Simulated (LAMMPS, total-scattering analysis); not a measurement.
# Reading the total scattering of a disordered sample

The sample: 95SiO2-4Cr2O3-1Li2O (mol %) (Si 30.9, Cr 2.7, Li 0.3, O 66.0 atom %) at 300 K, zero pressure, ρ₀ = 0.0733 Å⁻³. The data come from classical molecular dynamics (LAMMPS) with the Morse and Coulomb pair potential with partial charges (Pedone, Malavasi, Menziani, Cormack and Segre, J. Phys. Chem. B 110, 11780 (2006)). The average runs over 8.0 ps of 598 atoms. It is rigid on the time of the run, a glass quenched from the melt; how it was made: 598 atoms placed at random at 2.32 g/cm^3, melted at 4000 K for 8 ps, cooled at 150 K/ps.

S(Q) is the Faber–Ziman total, Σ ci cj fi fj (Sij − 1)/⟨f⟩² + 1. Below 4 Å⁻¹ the partials are summed on the cell's own reciprocal vectors (from 0.31 Å⁻¹) and folded with a Gaussian of σ = 0.07 Å⁻¹; above it they are transforms of g(r) out to 10.0 Å, tapered over the last 40 %. X-rays take neutral-atom form factors, neutrons coherent lengths (Si 4.15071, Cr 3.635, Li -1.93, O 5.8037 fm). Absorption by Li is ignored. G(r) = 4πrρ₀[g(r) − 1] carries the resolution of a Lorch-windowed transform up to 20 Å⁻¹. The patterns are simulated, not measured. The potential has fixed partial charges and no three-body term, so angles and changes of cation coordination with composition are its weak points, and some glasses come out too dense.

X-ray, Q (Å⁻¹) and value: 0.6 0.14, 0.9 0.32, 1.2 0.35, 1.5 1.15, 1.8 1.29, 2.1 1.12, 2.4 0.78, 2.7 0.46, 3.0 0.54, 3.3 0.64, 3.6 0.74, 3.9 0.95, 4.2 1.13, 4.5 1.36, 4.8 1.51, 5.1 1.36, 5.4 1.04, 5.7 0.88, 6.0 0.89, 6.3 0.93, 6.6 0.90, 6.9 0.81, 7.2 0.76, 7.5 0.84, 7.8 1.03, 8.1 1.15, 8.4 1.19, 8.7 1.17, 9.0 1.12, 9.3 1.04, 9.6 0.97, 9.9 0.95, 10.2 0.96, 10.5 0.96, 10.8 0.92, 11.1 0.89, 11.4 0.89, 11.7 0.95, 12.0 1.04

neutron, Q (Å⁻¹) and value: 0.6 0.20, 0.9 0.29, 1.2 0.40, 1.5 1.02, 1.8 1.04, 2.1 0.73, 2.4 0.47, 2.7 0.93, 3.0 1.06, 3.3 0.87, 3.6 0.79, 3.9 0.87, 4.2 0.87, 4.5 0.99, 4.8 1.27, 5.1 1.52, 5.4 1.42, 5.7 1.10, 6.0 0.85, 6.3 0.74, 6.6 0.72, 6.9 0.72, 7.2 0.81, 7.5 1.02, 7.8 1.18, 8.1 1.19, 8.4 1.11, 8.7 1.05, 9.0 1.02, 9.3 1.01, 9.6 1.01, 9.9 1.01, 10.2 1.01, 10.5 0.98, 10.8 0.91, 11.1 0.87, 11.4 0.88, 11.7 0.94, 12.0 1.04

G(r):

X-ray, r (Å) and value: 1.0 -0.97, 1.1 -0.98, 1.2 -1.14, 1.3 -1.34, 1.4 -0.29, 1.5 2.20, 1.6 3.90, 1.7 2.92, 1.8 0.44, 1.9 -1.04, 2.0 -1.19, 2.1 -1.24, 2.2 -1.54, 2.3 -1.64, 2.4 -1.32, 2.5 -0.82, 2.6 -0.57, 2.7 -0.79, 2.8 -1.07, 2.9 -0.66, 3.0 0.42, 3.1 1.20, 3.2 1.02, 3.3 0.22, 3.4 -0.52, 3.5 -0.81, 3.6 -0.69, 3.7 -0.40, 3.8 -0.04, 3.9 0.36, 4.0 0.73, 4.1 0.99, 4.2 1.04, 4.3 0.84, 4.4 0.47, 4.5 0.08, 4.6 -0.16, 4.7 -0.22, 4.8 -0.12, 4.9 0.03, 5.0 0.11, 5.1 0.09, 5.2 0.02, 5.3 -0.05, 5.4 -0.05, 5.5 -0.01, 5.6 0.00, 5.7 -0.05, 5.8 -0.12, 5.9 -0.17, 6.0 -0.22

neutron, r (Å) and value: 1.0 -0.95, 1.1 -0.96, 1.2 -1.11, 1.3 -1.32, 1.4 -0.48, 1.5 1.66, 1.6 3.13, 1.7 2.23, 1.8 -0.06, 1.9 -1.50, 2.0 -1.67, 2.1 -1.71, 2.2 -1.97, 2.3 -1.82, 2.4 -0.59, 2.5 1.29, 2.6 2.45, 2.7 1.96, 2.8 0.43, 2.9 -0.67, 3.0 -0.83, 3.1 -0.71, 3.2 -0.72, 3.3 -0.81, 3.4 -0.81, 3.5 -0.68, 3.6 -0.46, 3.7 -0.23, 3.8 -0.03, 3.9 0.18, 4.0 0.38, 4.1 0.52, 4.2 0.50, 4.3 0.34, 4.4 0.09, 4.5 -0.09, 4.6 -0.07, 4.7 0.15, 4.8 0.49, 4.9 0.79, 5.0 0.89, 5.1 0.80, 5.2 0.53, 5.3 0.18, 5.4 -0.12, 5.5 -0.29, 5.6 -0.36, 5.7 -0.40, 5.8 -0.43, 5.9 -0.43, 6.0 -0.42

Q: Assign the low-r maxima. Which coordination numbers can be read off, and what are they?

Each pair enters with the weight ci cj fi fj (2 − δij)/⟨f⟩², taking f = Z for X-rays at Q = 0: O–O 0.26 / 0.54; Si–O 0.43 / 0.36; Si–Si 0.18 / 0.06; Cr–O 0.06 / 0.03; Si–Cr 0.05 / 0.01; Cr–Cr 0.00 / 0.00; Li–O 0.00 / 0.00; Si–Li 0.00 / 0.00 (X-ray / neutron).

| radiation | maximum (Å) | G (Å⁻²) | pairs that make it (share of the curvature of G, each pair at the same resolution) |
| --- | --- | --- | --- |
| X-ray | 1.61 | 3.99 | Si–O 100 % |
| X-ray | 2.60 | -0.55 | O–O 100 % |
| X-ray | 3.13 | 1.25 | Si–Si 90 % |
| X-ray | 4.17 | 1.05 | Si–O 80 %, Si–Si 14 % |
| neutron | 1.61 | 3.21 | Si–O 100 % |
| neutron | 2.62 | 2.52 | O–O 100 % |
| neutron | 4.14 | 0.53 | Si–O 93 % |

The first shell (Si–O, 1.61 Å) shares its range with Cr–O (1.91 Å), so its area is a weighted sum. The maxima can be assigned, but 2 totals can't separate 10 partials, so the counts below come from the model itself.

From the coordinates:

```csv
pair,first peak (Å),g there,first minimum (Å),g there,neighbours
Si–O,1.61,19.0,2.06,0.00,"4.0 O per Si, 1.9 Si per O"
Cr–O,1.91,7.7,2.74,0.27,"5.0 O per Cr, 0.2 Cr per O"
O–O,2.59,5.1,3.50,0.59,8.4
Si–Si,3.11,5.2,3.48,0.13,3.8
Si–Cr,3.21,4.4,3.80,0.36,"0.5 Cr per Si, 6.0 Si per Cr"
```

Bonded neighbours (only these pairs count: cutoffs Si–O 2.06 Å, Cr–O 2.74 Å): Si: 4 100 %; Cr: 4 30 %, 5 34 %, 6 34 %, 7 1.6 %; O: 2 92 %, 3 7.9 %. For Cr–O g doesn't fall to zero at the cutoff, so those shares hang on where it is put. Bridging oxygens per network former of four or fewer bonds: Si: Q2 3.2 %, Q3 20 %, Q4 76 %. Oxygen by network formers bound (Si, B, P, Ge and Al count): one 13 %, two 87 %. O–Si–O peak at 106°, Si–O–Si peak at 152° and O–Cr–O peak at 92°. These counts come from 4 frames.

Unlike atoms are nearest: the pair functions peak at 1.61 Å (Si–O) and 2.59 Å (O–O). The ratio of these peaks, 1.61 (±0.04), compares with 1.73 for a triangle, 1.63 for a tetrahedron and 1.41 for an octahedron, and Si has 4.0 anions. The weights that differ most between the probes (X-ray, neutron): O–O 0.26 and 0.54, Si–Si 0.18 and 0.06 and Si–O 0.43 and 0.36. At 2.85 Å⁻¹ neutrons show a peak (1.14) where X-rays give 0.49: term by term, w(S − 1) with f = Z as a rough X-ray weight: O–O +1.04 against +0.51, Si–O -0.99 against -1.18 and Si–Si +0.08 against +0.24 (neutron against X-ray).

The run (LAMMPS, dynamics of 23948 steps in all, Li2Cr16Si185O395, 598 atoms) took 69 s on 1 thread of Arm Neoverse V2, shared host.

[Logs are printed without paths, hosts, clocks, repeated set-up lines and the standing remarks that a program may print on its own settings, such as how far it seeks lower states.]
